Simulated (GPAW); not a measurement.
## Quasiparticle gap of NaHO (R3m) in GPAW

Wanted: ground state, empty states, screening and self-energy for NaHO (R3m).

Method: LDA and many-body steps on it, plane waves, in GPAW 26.7.0.

**1. Starting point**

Symmetry: R3m, No. 160, trigonal system. Conventional cell: a = 3.811 Å, b = 3.811 Å, c = 7.622 Å, α = 90.00°, β = 90.00°, γ = 120.00°. Nearest to Na lie 3 H at 2.26 Å and 6 O at 2.44 to 2.65 Å. Nearest to H lie 1 O at 0.97 Å and 3 Na at 2.26 Å. O has 1 H at 0.97 Å and 6 Na at 2.44 to 2.65 Å nearest. Farther neighbours and most contacts between anions are not listed.

Coordinates:

```cif
data_structure
_symmetry_space_group_name_H-M 'R3m:H'
_symmetry_Int_Tables_number 160
_cell_length_a 3.8113
_cell_length_b 3.8113
_cell_length_c 7.6215
_cell_angle_alpha 90.000
_cell_angle_beta 90.000
_cell_angle_gamma 120.000
_cell_volume 95.88
loop_
_atom_site_label
_atom_site_type_symbol
_atom_site_symmetry_multiplicity
_atom_site_Wyckoff_symbol
_atom_site_fract_x
_atom_site_fract_y
_atom_site_fract_z
_atom_site_occupancy
Na1 Na 3 a 0.33333 0.66667 0.68070 1
H1 H 3 a 0.33333 0.66667 0.27997 1
O1 O 3 a 0.33333 0.66667 0.15254 1
```

The cell and positions are those that the Materials Project relaxed with its own functionals (PBE, PBE+U or r2SCAN), kept fixed.

**2. Ground state**

This step: GPAW 26.7.0; DFT, LDA, plane waves, PAW.

The ground-state density comes first.

Input file run.py:

```python
import json
import numpy as np
from gpaw.mpi import world
from ase import Atoms
from gpaw import GPAW, PW, FermiDirac

atoms = Atoms(['Na', 'H', 'O'],
    cell=[[1.9056533842, 1.1002294943, 2.5405123348],
      [-1.9056533842, 1.1002294943, 2.5405123348],
      [0.0000000000, -2.2004589887, 2.5405123348]],
    scaled_positions=[[0.0140300000, 0.0140300000, 0.0140300000],
      [0.6133060000, 0.6133060000, 0.6133060000],
      [0.4858690000, 0.4858690000, 0.4858690000]],
    pbc=(True, True, True))
calc = GPAW(mode=PW(600),
    xc='LDA',
    kpts={'size': (8, 8, 8), 'gamma': True},
    occupations=FermiDirac(0.001),
    nbands=-7,
    convergence={'density': 1e-6, 'bands': -3},
    maxiter=100,
    txt='gs.txt')
atoms.calc = calc
res = {'energy': atoms.get_potential_energy()}
kpts = calc.get_ibz_k_points()
res['kpts'] = kpts
res['eigenvalues'] = [calc.get_eigenvalues(kpt=k) for k in range(len(kpts))]
res['n_electrons'] = calc.get_number_of_electrons()
calc.write('gs.gpw')

if world.rank == 0:
    with open('result.json', 'w') as f:
        json.dump(res, f, default=lambda x: x.tolist())
```

Command:

```bash
> mpirun -n 4 gpaw python run.py
```

What it wrote:

```text
__  _  _
 | _ |_)|_||  |
 |__||  | ||/\| - 26.7.0

Input parameters:
  mode=PW(ecut=600.0),
  convergence={'density': 1e-06, 'bands': -3},
  kpts=MonkhorstPack(size=(8, 8, 8), gamma=True),
  maxiter=100,
  nbands=-7,
  occupations=Occupations(name='fermi-dirac', width=0.001, fixmagmom=False),
  xc=XC(name='LDA')
  [... matrices ...]
Diagonalizing LCAO Hamiltonian
Converting LCAO to pw mode

       H
       O

       Na

Atoms  # Å, Bohr magnetons
|   | symbol |        x |         y |        z |    initial magnetic moments |
| 0 |     Na | 0.000000 | -0.000000 | 0.106930 | ( 0.0000,  0.0000,  0.0000) |
| 1 |      H | 0.000000 | -0.000000 | 4.674334 | ( 0.0000,  0.0000,  0.0000) |
| 2 |      O | 0.000000 | -0.000000 | 3.703069 | ( 0.0000,  0.0000,  0.0000) |

Unit cell  # Å
| periodic |         x |         y |        z |  lengths |    angles |
|      yes |  1.905653 |  1.100229 | 2.540512 | 3.360985 | 69.081533 |
|      yes | -1.905653 |  1.100229 | 2.540512 | 3.360985 | 69.081533 |
|      yes |  0.000000 | -2.200459 | 2.540512 | 3.360985 | 69.081533 |

Number of symmetries: 6
Symmetry operations  # r_c * U_cc + t_c -> r_c
|   | kind |            matrix            |
| 0 |  E   |  1, 0, 0,  0, 1, 0,  0, 0, 1 |
| 1 |  σ   |  1, 0, 0,  0, 0, 1,  0, 1, 0 |
| 2 |  σ   |  0, 1, 0,  1, 0, 0,  0, 0, 1 |
| 3 |  C3  |  0, 1, 0,  0, 0, 1,  1, 0, 0 |
| 4 |  C3  |  0, 0, 1,  1, 0, 0,  0, 1, 0 |
| 5 |  σ   |  0, 0, 1,  0, 1, 0,  1, 0, 0 |

BZ-sampling:
  Number of BZ points: 512
  Number of IBZ points: 65

  Monkhorst-Pack size: [8, 8, 8]
  Monkhorst-Pack shift: [0.0625, 0.0625, 0.0625]

K-points  # in reciprocal-cell coordinates
|     |                                coordinates |     weight |
|   0 | (  0.00000000,   0.00000000,   0.00000000) | 0.00195312 |
|   1 | (  0.12500000,   0.00000000,  -0.12500000) | 0.01171875 |
|   2 | (  0.12500000,   0.00000000,   0.00000000) | 0.01171875 |
|   3 | (  0.12500000,   0.12500000,  -0.12500000) | 0.01171875 |
|   4 | (  0.12500000,   0.12500000,   0.00000000) | 0.01171875 |
|   5 | (  0.12500000,   0.12500000,   0.12500000) | 0.00390625 |
|   6 | (  0.25000000,  -0.12500000,  -0.12500000) | 0.01171875 |
|   7 | (  0.25000000,   0.00000000,  -0.25000000) | 0.01171875 |
|   8 | (  0.25000000,   0.00000000,  -0.12500000) | 0.02343750 |
|   9 | (  0.25000000,   0.00000000,   0.00000000) | 0.01171875 |
| ... |                                            |            |
|  64 | (  0.50000000,   0.50000000,   0.50000000) | 0.00195312 |

Plane wave coefficients: 1084
Cutoff: 600.0 eV

Spin-components: 1 (collinear spins)
Bands:           14
Projectors:      13
Spin-degeneracy: 2
Datatype:        complex128

  Storage: CPU
  Wave functions: 15_622_880 bytes (3_905_720 per core)
  Projectors: 27_898_000 bytes (6_974_500 per core)
  [... matrices ...]
Parallelization:
  kpt:    4
  domain: 1
  band:   1

Density:
  Valence electrons: 14.0
  Components: 1
  Grid points: [20 20 20]
  Charge: 0.0  # |e|

Potential:
  Grid points: [20 20 20]

species:
  Na:
    name:    Sodium
    Z:       11.0
    valence: 7
    core:    4
    charge:  0.0  # [|e|]
    compensation charges:
      type: gauss
      rc: 0.37  # [Å]
      lmax: 2
    cutoffs:
      filter: 2.17  # [Å]
      core: 2.59  # [Å]
    projectors
    | kind |    occ | energy [eV] | rcut [Å] |
    |   3s |  1.000 |      -2.819 |    1.201 |
    |   2p |  6.000 |     -28.826 |    1.217 |
    |   3p |  0.000 |      -0.774 |    1.217 |
    |    s |        |      24.392 |    1.201 |
    |    d |        |       0.000 |    1.238 |

    Using partial waves for Na as LCAO basis

  H:
    name:    Hydrogen
    Z:       1.0
    valence: 1
    core:    0
    charge:  0.0  # [|e|]
    compensation charges:
      type: gauss
      rc: 0.15  # [Å]
      lmax: 2
    cutoffs:
      filter: 0.85  # [Å]
      core: 0.53  # [Å]
    projectors
    | kind |    occ | energy [eV] | rcut [Å] |
    |   1s |  1.000 |      -6.353 |    0.476 |
    |    s |        |      20.858 |    0.476 |
    |    p |        |       0.000 |    0.476 |

    Using partial waves for H as LCAO basis

  O:
    name:    Oxygen
    Z:       8.0
    valence: 6
    core:    2
    charge:  0.0  # [|e|]
    compensation charges:
      type: gauss
      rc: 0.21  # [Å]
      lmax: 2
    cutoffs:
      filter: 1.17  # [Å]
      core: 0.83  # [Å]
    projectors
    | kind |    occ | energy [eV] | rcut [Å] |
    |   2s |  2.000 |     -23.752 |    0.688 |
    |   2p |  4.000 |      -9.195 |    0.598 |
    |    s |        |       3.459 |    0.688 |
    |    p |        |      18.016 |    0.598 |
    |    d |        |       0.000 |    0.619 |

    Using partial waves for O as LCAO basis

Reference energy: -6438.745571  # eV

eigensolver:
  PPCG
  Converge bands: -3
  niter=2

density mixing:
  MSR1-Mixer
  Pratt-step length: 0.05
  Maximum mixing coefficient: 0.75
  Old densities: 10
  SVD Regularization: 0.005
  Good broyden scale: 1.0
  Trust region scale: 1.0
  Backstep threshold: 4.0
  History deletion threshold: 6.0
  Fourier metric: weight=20.0, sigma=0.015

occupation numbers:
  Fermi-Dirac:
    width: 0.0010  # eV

poisson solver:
  ecut: 4800.0  # eV

xc functional:
  name: None

Initialization done in: 1.051 s

convergence criteria:
- Maximum integral of absolute [dens]ity change: 1e-06 electrons / valence electron
- Maximum [total energy] change in last 3 cyles: 0.0005 eV / valence electron
- Maximum integral of absolute [eigenst]ate change: 4e-08 eV^2 / valence electron
maximum number of iterations: 100

SCF iterations
|iter     |     time |      energy | eigst |  dens |
|iter:   1|  |  -16.081869 | +1.62 |       |
|iter:   2|  |  -15.711660 | -0.15 | -0.92 |
|iter:   3|  |  -14.713700 | -1.10 | -0.98 |
|iter:   4|  |  -14.692812 | -2.91 | -1.50 |
|iter:   5|  |  -14.686761 | -3.29 | -1.78 |
|iter:   6|  |  -14.686711c| -5.07 | -2.77 |
|iter:   7|  |  -14.686717c| -6.13 | -3.18 |
|iter:   8|  |  -14.686716c| -7.69c| -4.11 |
|iter:   9|  |  -14.686716c| -8.48c| -5.11 |
|iter:  10|  |  -14.686716c| -9.26c| -5.60 |
|iter:  11|  |  -14.686716c|-10.20c| -6.37c|

Converged in 11 steps
SCF loop duration: 3.338 s (0.303 s/step)
Energy contributions relative to reference atoms: (reference = -6438.745571)
  [... matrices ...]
Energy contributions:
  Kinetic:          12.936888
  Coulomb:         -13.345144
  Zero:              0.115243
  External:          0.000000
  Xc:              -14.393704
  Entropy:          -0.000000
  Spinorbit:         0.000000
  ----------------------------
  Free energy:     -14.686716
  Extrapolated:    -14.686716

dipole moment: (0.000000, 0.000000, -6.520071)  # |e|*Ang

Fermi level: -0.680
Eigenvalues  # (at kpt = [0.000, 0.000, 0.000])
| band index |      eig [eV] | occ [0-2] |
|          0 |       -21.770 |     2.000 |
|          1 |       -21.770 |     2.000 |
|          2 |       -21.750 |     2.000 |
|          3 |       -17.606 |     2.000 |
|          4 |        -4.009 |     2.000 |
|          5 |        -0.747 |     2.000 |
|          6 |        -0.747 |     2.000 |
|          7 |         2.334 |     0.000 |
|          8 |        12.067 |     0.000 |
|          9 |        12.067 |     0.000 |
|         10 |        12.446 |     0.000 |
|         11 |        16.162 |     0.000 |
|         12 |        17.265 |     0.000 |
|         13 |        17.265 |     0.000 |

Gap: 3.081 eV
Transition (v -> c):
  (s=0, k=0, n=6, [0.00, 0.00, 0.00]) -> (s=0, k=0, n=7, [0.00, 0.00, 0.00])
No difference between direct/indirect transitions
# Writing to gs.gpw (mode='')
  [... matrices ...]
```

Elapsed: 6 s, on 4 MPI ranks of Arm Neoverse V1, shared host; peak memory 0.72 GiB.

This step gave:

```
total energy               : -14.69 eV
gap                        : 3.081 eV
k of the valence top       : 0, 0, 0
k of the conduction bottom : 0, 0, 0
least direct gap           : 3.081 eV
```

The gap is direct, at Γ.

**3. Bands along the symmetry lines**

The cheap functional maps the bands first; the places of the edges decide which points the dearer methods must see.

Input file run.py:

```python
import json
import numpy as np
from gpaw.mpi import world
from gpaw import GPAW

path = [[0.000000, 0.000000, 0.000000],
    [0.062500, 0.062500, 0.062500],
    [0.125000, 0.125000, 0.125000],
    [0.187500, 0.187500, 0.187500],
    [0.250000, 0.250000, 0.250000],
    [0.312500, 0.312500, 0.312500],
    [0.375000, 0.375000, 0.375000],
    [0.437500, 0.437500, 0.437500],
    [0.500000, 0.500000, 0.500000],
    [0.526037, 0.473963, 0.500000],
    [0.552075, 0.447925, 0.500000],
    [0.578112, 0.421888, 0.500000],
    [0.604149, 0.395851, 0.500000],
    [0.630186, 0.369814, 0.500000],
    [0.656224, 0.343776, 0.500000],
    [0.682261, 0.317739, 0.500000],
    [0.708298, 0.291702, 0.500000],
    [0.500000, -0.291702, 0.291702],
    [0.500000, -0.255239, 0.255239],
    [0.500000, -0.218776, 0.218776],
    [0.500000, -0.182314, 0.182314],
    [0.500000, -0.145851, 0.145851],
    [0.500000, -0.109388, 0.109388],
    [0.500000, -0.072925, 0.072925],
    [0.500000, -0.036463, 0.036463],
    [0.500000, 0.000000, 0.000000],
    [0.437500, 0.000000, 0.000000],
    [0.375000, 0.000000, 0.000000],
    [0.312500, 0.000000, 0.000000],
    [0.250000, 0.000000, 0.000000],
    [0.187500, 0.000000, 0.000000],
    [0.125000, 0.000000, 0.000000],
    [0.062500, 0.000000, 0.000000],
    [0.000000, 0.000000, 0.000000],
    [0.049481, -0.049481, 0.000000],
    [0.098963, -0.098963, 0.000000],
    [0.148444, -0.148444, 0.000000],
    [0.197925, -0.197925, 0.000000],
    [0.247407, -0.247407, 0.000000],
    [0.296888, -0.296888, 0.000000],
    [0.346370, -0.346370, 0.000000],
    [0.395851, -0.395851, -0.000000],
    [0.604149, 0.000000, 0.395851],
    [0.591130, 0.000000, 0.408870],
    [0.578112, 0.000000, 0.421888],
    [0.565093, 0.000000, 0.434907],
    [0.552075, 0.000000, 0.447925],
    [0.539056, 0.000000, 0.460944],
    [0.526037, 0.000000, 0.473963],
    [0.513019, 0.000000, 0.486981],
    [0.500000, 0.000000, 0.500000],
    [0.437500, 0.000000, 0.437500],
    [0.375000, 0.000000, 0.375000],
    [0.312500, 0.000000, 0.312500],
    [0.250000, 0.000000, 0.250000],
    [0.187500, 0.000000, 0.187500],
    [0.125000, 0.000000, 0.125000],
    [0.062500, 0.000000, 0.062500],
    [0.000000, 0.000000, 0.000000]]
calc = GPAW('gs.gpw').fixed_density(kpts=path,
    symmetry='off',
    nbands=17,
    convergence={'bands': 13},
    txt='bands.txt')
res = {}
kpts = calc.get_ibz_k_points()
res['kpts'] = kpts
res['eigenvalues'] = [calc.get_eigenvalues(kpt=k) for k in range(len(kpts))]
res['n_electrons'] = calc.get_number_of_electrons()

if world.rank == 0:
    with open('result.json', 'w') as f:
        json.dump(res, f, default=lambda x: x.tolist())
```

Command:

```bash
> mpirun -n 4 gpaw python run.py
```

What it wrote:

```text
Diagonalizing LCAO Hamiltonian
Converting LCAO to pw mode
convergence criteria:
- Maximum integral of absolute [eigenst]ate change: 4e-08 eV^2 / valence electron
maximum number of iterations: 100

SCF iterations
|iter     |     time |      energy | eigst |  dens |
|iter:   1|  |             | +2.38 |       |
|iter:   2|  |             | +0.44 |       |
|iter:   3|  |             | -1.89 |       |
|iter:   4|  |             | -3.85 |       |
|iter:   5|  |             | -5.80 |       |
|iter:   6|  |             | -7.30 |       |
|iter:   7|  |             | -8.27c|       |
SCF steps: 7
  __  _  _
 | _ |_)|_||  |
 |__||  | ||/\| - 26.7.0

Input parameters:
  mode=PW(ecut=600.0),
  convergence={'bands': 13},
  gpts=array([20, 20, 20]),
  kpts=KPoints(kpts=array([[ 0.      ,  0.      ,  0.      ],
         [ 0.0625  ,  0.0625  ,  0.0625  ],
         [ 0.125   ,  0.125   ,  0.125   ],
         [ 0.1875  ,  0.1875  ,  0.1875  ],
[...]
[ 0.526037,  0.473963,  0.5     ],
         [ 0.552075,  0.447925,  0.5     ],
         [ 0.578112,  0.421888,  0.5     ],
[...]
[ 0.5     , -0.291702,  0.291702],
         [ 0.5     , -0.255239,  0.255239],
         [ 0.5     , -0.218776,  0.218776],
[...]
[ 0.5     , -0.072925,  0.072925],
         [ 0.5     , -0.036463,  0.036463],
[...]
[ 0.296888, -0.296888,  0.      ],
[...]
[ 0.395851, -0.395851, -0.      ],
         [ 0.604149,  0.      ,  0.395851],
[...]
[ 0.578112,  0.      ,  0.421888],
         [ 0.565093,  0.      ,  0.434907],
         [ 0.552075,  0.      ,  0.447925],
         [ 0.539056,  0.      ,  0.460944],
         [ 0.526037,  0.      ,  0.473963],
         [ 0.513019,  0.      ,  0.486981],
[...]
[ 0.125   ,  0.      ,  0.125   ],
         [ 0.0625  ,  0.      ,  0.0625  ],
         [ 0.      ,  0.      ,  0.      ]])),
  maxiter=100,
  nbands=17,
  occupations=Occupations(name='fermi-dirac', width=0.001, fixmagmom=False),
  parallel={},
  symmetry=Symmetry(point_group=False, time_reversal=False),
  xc=XC(name='LDA')
  [... matrices ...]
timing:  # [seconds]
  Total: 0.026  # ━━━━━━━━━━━━━━━━━━━━━━━━━━━━━━━━━━━━━━━━━━━━━━━━━━━━━━━━━━━
```

Wall time 4.9 s (4 MPI ranks); peak memory 0.75 GiB; 19 s of CPU time.

This step gave:

| Item | Value |
| --- | --- |
| gap | 3.081 eV |
| k of the valence top | 0, 0, 0 |
| k of the conduction bottom | 0, 0, 0 |
| least direct gap | 3.081 eV |

The gap is 3.081 eV, as in the run before at this level.

The electronic bands at the labelled points (eV, zero at the top of the highest filled band; v1 is the highest filled band, c1 the lowest empty one):

```csv
point,v4,v3,v2,v1,c1,c2,c3,c4
Γ,-16.86,-3.26,0.00,0.00,3.08,12.81,12.81,13.19
halfway,-16.59,-4.30,-0.28,-0.28,5.33,10.03,13.47,13.47
T,-16.32,-5.07,-0.54,-0.54,7.00,9.65,12.95,12.95
halfway,-16.35,-4.92,-0.71,-0.58,7.50,9.68,11.59,13.03
H2,-16.41,-4.54,-0.91,-0.78,8.14,9.96,10.31,12.34
jump to H0,-16.41,-4.54,-0.91,-0.78,8.14,9.96,10.31,12.34
halfway,-16.49,-4.12,-1.18,-0.59,7.21,9.17,11.59,13.69
L,-16.51,-4.06,-1.34,-0.11,6.19,8.94,13.60,14.64
halfway,-16.69,-3.63,-0.89,-0.05,4.70,10.32,13.37,14.33
Γ,-16.86,-3.26,0.00,0.00,3.08,12.81,12.81,13.19
halfway,-16.62,-3.65,-1.22,-0.24,5.46,10.28,12.17,14.75
S0,-16.47,-4.32,-1.04,-0.61,7.76,9.44,10.00,13.68
jump to S2,-16.47,-4.32,-1.04,-0.61,7.76,9.44,10.00,13.68
halfway,-16.47,-4.41,-0.85,-0.66,7.89,8.97,10.02,13.62
F,-16.48,-4.44,-0.77,-0.67,7.91,8.79,10.02,13.67
halfway,-16.63,-3.94,-0.57,-0.41,5.42,9.86,13.28,13.28
Γ,-16.86,-3.26,0.00,0.00,3.08,12.81,12.81,13.19
```

The electronic bands as a text plot (rows in eV, shown from -8.0 to 9.1 only; labels by their first letter):

```
    8.7 |                    +++++                   +++++
    8.0 |             +++++                        ++++++
    7.3 |          +++     ++                     +      +
    6.6 |       +++          +++               +++        +
    5.9 |      +                +++
    5.2 |    ++                    +          +            +
    4.5 |   +                       +++      +              ++
    3.7 |  +                           +   ++                 +
    3.0 |++                             +++                    ++
    2.3 |
    1.6 |
    0.9 |
    0.2 |***                   ***************                ***
   -0.5 |   *******************      ***   ** *****************
   -1.2 |               *************        ********
   -2.0 |
   -2.7 |
   -3.4 |***                        ***********             *****
   -4.1 |   ***          ***********           *************
   -4.8 |      **********
   -5.5 |
   -6.2 |
   -6.9 |
   -7.6 |
         Γ         T   H|H      L        Γ        S|S F         Γ
```

**4. Empty states on the mesh, 4×4×4 mesh, 215 bands**

The sums over transitions need many empty states on a uniform mesh; this step solves for them.

Input file run.py:

```python
import json
import numpy as np
from gpaw.mpi import world
from gpaw import GPAW

calc = GPAW('gs.gpw').fixed_density(kpts={'size': (4, 4, 4), 'gamma': True},
    parallel={'domain': 1, 'band': 1},
    txt='nscf.txt')
calc.diagonalize_full_hamiltonian(nbands=215)
calc.write('full.gpw', mode='all')
res = {}
kpts = calc.get_ibz_k_points()
res['kpts'] = kpts
res['eigenvalues'] = [calc.get_eigenvalues(kpt=k) for k in range(len(kpts))]
res['n_electrons'] = calc.get_number_of_electrons()

if world.rank == 0:
    with open('result.json', 'w') as f:
        json.dump(res, f, default=lambda x: x.tolist())
```

Command:

```bash
> mpirun -n 4 gpaw python run.py
```

What it wrote:

```text
Diagonalizing LCAO Hamiltonian
Converting LCAO to pw mode
convergence criteria:
- Maximum integral of absolute [eigenst]ate change: 4e-08 eV^2 / valence electron
maximum number of iterations: 100

SCF iterations
|iter     |     time |      energy | eigst |  dens |
|iter:   1|  |             | +1.66 |       |
|iter:   2|  |             | +0.15 |       |
|iter:   3|  |             | -2.36 |       |
|iter:   4|  |             | -4.29 |       |
|iter:   5|  |             | -6.14 |       |
|iter:   6|  |             | -7.53c|       |
SCF steps: 6
  __  _  _
 | _ |_)|_||  |
 |__||  | ||/\| - 26.7.0

Input parameters:
  mode=PW(ecut=600.0),
  convergence={'density': 1e-06, 'bands': -3},
  gpts=array([20, 20, 20]),
  kpts=MonkhorstPack(size=(4, 4, 4), gamma=True),
  maxiter=100,
  nbands=14,
  occupations=Occupations(name='fermi-dirac', width=0.001, fixmagmom=False),
  parallel={'domain': 1, 'band': 1},
  xc=XC(name='LDA')
Matrix size: 1073x1073
# Writing to full.gpw (mode='all')
  [... matrices ...]

timing:  # [seconds]
  Total: 6.147  # ━━━━━━━━━━━━━━━━━━━━━━━━━━━━━━━━━━━━━━━━━━━━━━━━━━━━━━━━━━━
```

Elapsed: 9.1 s, on 4 MPI ranks; peak memory 1.2 GiB; 36 s of CPU time.

This step gave:

* gap: 3.081 eV
* k of the valence top: 0, 0, 0
* k of the conduction bottom: 0, 0, 0
* least direct gap: 3.081 eV
* k points computed: 13
* lowest point of the top converged band, above the valence top: 194.5443 eV

On this mesh the gap is 3.081 eV.

(Continued in part 2 of 2.)

[Paths, hosts, dates, memory and timing lines, banners, echoed tables and standing remarks are left out of the program output.]

[Logs are printed without paths, hosts, clocks, repeated set-up lines and the standing remarks that a program may print on its own settings, such as how far it seeks lower states.]

[Runs of the session that timed out or met a known fault of the program may be left out.]

[Hosts, paths, dates, database ids (printed as entryN), source tags and the programs' standing remarks are cut or masked in the printed files.]
